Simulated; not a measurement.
# Collinear magnetic orders of MnSe in F-43m, not its usual structure, part 2 of 2

Aim: find out whether MnSe in F-43m, not its usual structure carries moments, and which collinear order costs least.

Plane-wave spin-polarised DFT; first run at PBEsol with U = 3.2 eV on Mn d; each input names its own settings.

So far, largest site moment (μB): step 2 (run 1 (ferro +)) 4.38; step 3 (run 2 (antiferro q=(0,1/2,1/2) +−)) 4.30.

The database entry behind the starting cell is an old determination (1938), so it need not match the best structure at ambient conditions.

## Step 4: Run 3 (antiferro q=(0,0,1/2) +−)

Level of this step: PBEsol with U = 3.2 eV on Mn d; plane-wave spin-polarised DFT, collinear, default PAW files, self-consistent single point.

A self-consistent run from these starting moments shows which magnetic state they lead to.

The shells start from the occupation matrices of the lowest run so far, in the hope that the orders share one orbital state.

This order needs a doubled cell of 4 atoms.

This run holds the same structure in another cell (b 8.231 → 4.115 Å, c 7.128 → 8.231 Å, α 30.0 → 60.0°, β 54.7 → 60.0°).

input.yaml reads:

```yaml
crystal:
  lattice:
    - [0.0, 2.91, 2.91]
    - [2.91, 0.0, 2.91]
    - [5.82, 5.82, 0.0]
  atoms:
    - { symbol: Mn, position: [0.0, 0.0, 0.0], spin: 4.5 }
    - { symbol: Mn, position: [0.0, 0.0, 0.5], spin: -4.5 }
    - { symbol: Se, position: [0.25, 0.25, 0.125] }
    - { symbol: Se, position: [0.25, 0.25, 0.625] }
magnetization:
  spin_polarized: true
kpoints:
  mp_grid: { grid: [8, 8, 4] }
hamiltonian:
  xc: pbesol
  hubbard:
    occupation_matrices:
      a0_more:
        matrix:
          - [0.9957, 0.0, 0.0, -0.0001, 0.0]
          - [0.0, 0.9908, 0.0, 0.0, 0.0]
          - [0.0, 0.0, 0.9892, 0.0, 0.0]
          - [-0.0001, 0.0, 0.0, 0.9958, 0.0]
          - [0.0, 0.0, 0.0, 0.0, 0.9908]
      a0_less:
        matrix:
          - [0.0344, 0.0, 0.0, 0.002, 0.0]
          - [0.0, 0.0917, 0.0, 0.0, 0.0]
          - [0.0, 0.0, 0.1, 0.0, 0.0]
          - [0.002, 0.0, 0.0, 0.0321, 0.0]
          - [0.0, 0.0, 0.0, 0.0, 0.0917]
    sites:
      - { site: 0, l: d, u_eff: 3.2, starting_ns: [{ spin: up, occupation_matrix: a0_more }, { spin: down, occupation_matrix: a0_less }] }
      - { site: 1, l: d, u_eff: 3.2, starting_ns: [{ spin: up, occupation_matrix: a0_less }, { spin: down, occupation_matrix: a0_more }] }
scf:
  occupations: { method: fermi_dirac, width: 0.1 }
  lower_state_search: "off"
checkpoint:
  write: ground.run
  compress: false
  write_wavefunctions: false
  write_every: 100000
```

Started as:

```bash
> dft run input.yaml --threads 2 --pin off --max-ram 5120MiB --backend cpu --events-out ev --progress --plain --runs-dir out
```

Numbers of over 12 decimals in the logs are rounded to 6 here.

Output:

```text
[...]
Free energy (F): -18585.523129 eV
[...]
Internal energy: -18585.523107 eV  (E = F + TS)
E sigma→0 (E₀):  -18585.523118 eV
Entropy (-TS):   -0.000022 eV (-0.006 meV/atom)
Fermi energy:    8.355958 eV
[...]
--- Specified on-site occupations, and those of the state reported ---
  electrons in the specified blocks: 10.6244 specified, 10.6027 found
[...]
Occupation matrices written to <dir>
[key lines of the parts left out:]
SCF converged after 12 iterations
Magnetization: 0.0000 μB (31.0000 up, 31.0000 down)
```

The job ended after 31 s (2 threads of Arm Neoverse V2, shared host; peak memory 0.88 GiB).

Site moment by atom:

| atom | site moment (μB) |
| --- | --- |
| Mn1 | 4.32 |
| Mn2 | -4.32 |
| Se3 | 0.02 |
| Se4 | -0.02 |

The run ends antiferromagnetic, with moments up to 4.32 μB, 37.7 meV an atom below the first run in free energy.

## Step 5: Run 4 (ferro +)

An open shell under U can end in several orbital states, so this order is run again from the occupation matrices of the lowest run so far.

Edit input.yaml of step 4 so:

```diff
@@ -4,8 +4,6 @@
     - [2.91, 0.0, 2.91]
-    - [5.82, 5.82, 0.0]
+    - [2.91, 2.91, 0.0]
   atoms:
     - { symbol: Mn, position: [0.0, 0.0, 0.0], spin: 4.5 }
-    - { symbol: Mn, position: [0.0, 0.0, 0.5], spin: -4.5 }
-    - { symbol: Se, position: [0.25, 0.25, 0.125] }
-    - { symbol: Se, position: [0.25, 0.25, 0.625] }
+    - { symbol: Se, position: [0.25, 0.25, 0.25] }
 magnetization:
@@ -13,3 +11,3 @@
 kpoints:
-  mp_grid: { grid: [8, 8, 4] }
+  mp_grid: { grid: [8, 8, 8] }
 hamiltonian:
@@ -34,3 +32,2 @@
       - { site: 0, l: d, u_eff: 3.2, starting_ns: [{ spin: up, occupation_matrix: a0_more }, { spin: down, occupation_matrix: a0_less }] }
-      - { site: 1, l: d, u_eff: 3.2, starting_ns: [{ spin: up, occupation_matrix: a0_less }, { spin: down, occupation_matrix: a0_more }] }
 scf:
```

Output:

```text
[...]
Crystal: 2 atoms, lattice volume = 49.284 Å³
Basis set: ecut = 420 eV, 941 PW (Γ)
Bands: 22, of which v1, the nominal top of the filled ones, is band 16 counted from 1 (15 counted from 0)
Symmetry: 4 space group operations
k-points: 95 of 512 (time reversal used)
[...]
Starting moments: Σ|m| = 4.5 μB on 1 of 2 sites
[...]
Free energy (F): -9292.686101 eV
[...]
Internal energy: -9292.685686 eV  (E = F + TS)
E sigma→0 (E₀):  -9292.685894 eV
Entropy (-TS):   -0.000415 eV (-0.207 meV/atom)
Fermi energy:    8.446591 eV
[...]
--- Specified on-site occupations, and those of the state reported ---
  electrons in the specified blocks: 5.3122 specified, 5.2638 found
[...]
Occupation matrices written to <dir>
[key lines of the parts left out:]
SCF converged after 12 iterations
Magnetization: 4.9996 μB (17.9998 up, 13.0002 down)
```

The job ended after 13 s (2 threads; peak memory 0.43 GiB).

The run ends ferromagnetic, with moments up to 4.38 μB.

It ends on the same state as the earlier run of this order.

## Step 6: Energies of the orders

Lowest of the starts tried; no proof of the ground state. Ranking, by row:

| typed order | final state | order kept | energy over the lowest (meV an atom) | energy (meV a magnetic atom) | largest moment (μB) | net moment (μB a cell) | atoms |
| --- | --- | --- | --- | --- | --- | --- | --- |
| antiferro q=(0,1/2,1/2) +- | antiferromagnetic | yes | 0 | 0 | 4.295 | 0 | 4 |
| antiferro q=(0,0,1/2) +- | antiferromagnetic | yes | 11.27 | 22.54 | 4.316 | 0 | 4 |
| ferro + | ferromagnetic | yes | 49 | 98 | 4.385 | 5 | 2 |

## Step 7: Against a Heisenberg model

Couplings from a run on the lowest state (constrained moments), the nearest shells, then any above a tenth of the largest J:

| pair | distance (Å) | mean J (meV) | range within the shell (meV) |
| --- | --- | --- | --- |
| Mn–Mn | 4.12 | -5.48 | 0.31 |
| Mn–Mn | 5.82 | -0.0578 | 0.061 |
| Mn–Mn | 7.13 | 0.0474 | 0 |
| Mn–Mn | 8.23 | -0.00347 | 0.018 |
| Mn–Mn | 9.20 | -0.00276 | 0 |
| Mn–Mn | 10.08 | 7.8e-4 | 0 |

With E = −Σ J e·e over ordered pairs, summed pair by pair out to 10.89 Å, the orders cost (meV a magnetic atom):

| typed order | self-consistent | from the couplings |
| --- | --- | --- |
| antiferro q=(0,1/2,1/2) +- | 0.0 | 0.0 |
| antiferro q=(0,0,1/2) +- | 22.5 | 19.3 |
| ferro + | 98.0 | 84.7 |

## Step 8: What came out

```json
{
 "lowest state found": "antiferromagnetic (typed antiferro q=(0,1/2,1/2) +−)",
 "largest site moment in that state": "4.30 μB",
 "net moment a cell in that state": "0 μB",
 "next state": "antiferromagnetic, 22.5 meV a magnetic atom higher"
}
```

**Reading.** Of the runs that finished, the antiferromagnetic state from the start «antiferro q=(0,1/2,1/2) +−» lies lowest, with moments up to 4.30 μB, 23 meV a magnetic atom below the next, another antiferromagnetic state. The moments on Mn change by no more than 3 % between the orders, so they keep their size. A coupling run on the lowest state with moments reads a negative rotation (-6.8 meV a cell at q = (-0.50, -0.50, 0.00) of its cell, a point of a coarse mesh), so another order, collinear or not, may lie lower; for orders in the ranking the self-consistent energies outweigh this reading. The couplings rank the orders as the self-consistent runs do; the largest miss is 13.3 meV, on an order at 98.0 meV.

To bear in mind: Only 3 distinct collinear end states were compared; further patterns, canted and longer-period orders are not in the ranking. The cell is a database entry; whether it is the phase that this substance takes at low temperature was not checked, so the results belong to this structure alone. The program's own search for lower states was off in the run that this rests on.

[Logs and program files are shortened in this print: banners, set-up blocks, solver, clock and traceback lines can be left out without a mark of their own.]

[Logs are printed without paths, hosts, clocks, repeated set-up lines and the standing remarks that a program may print on its own settings, such as how far it seeks lower states.]

[Hosts, paths, dates, database ids (printed as entryN), source tags and the programs' standing remarks are cut or masked in the printed files.]

[Where a cell is said to come from a database of computed structures, the database is the Materials Project.]
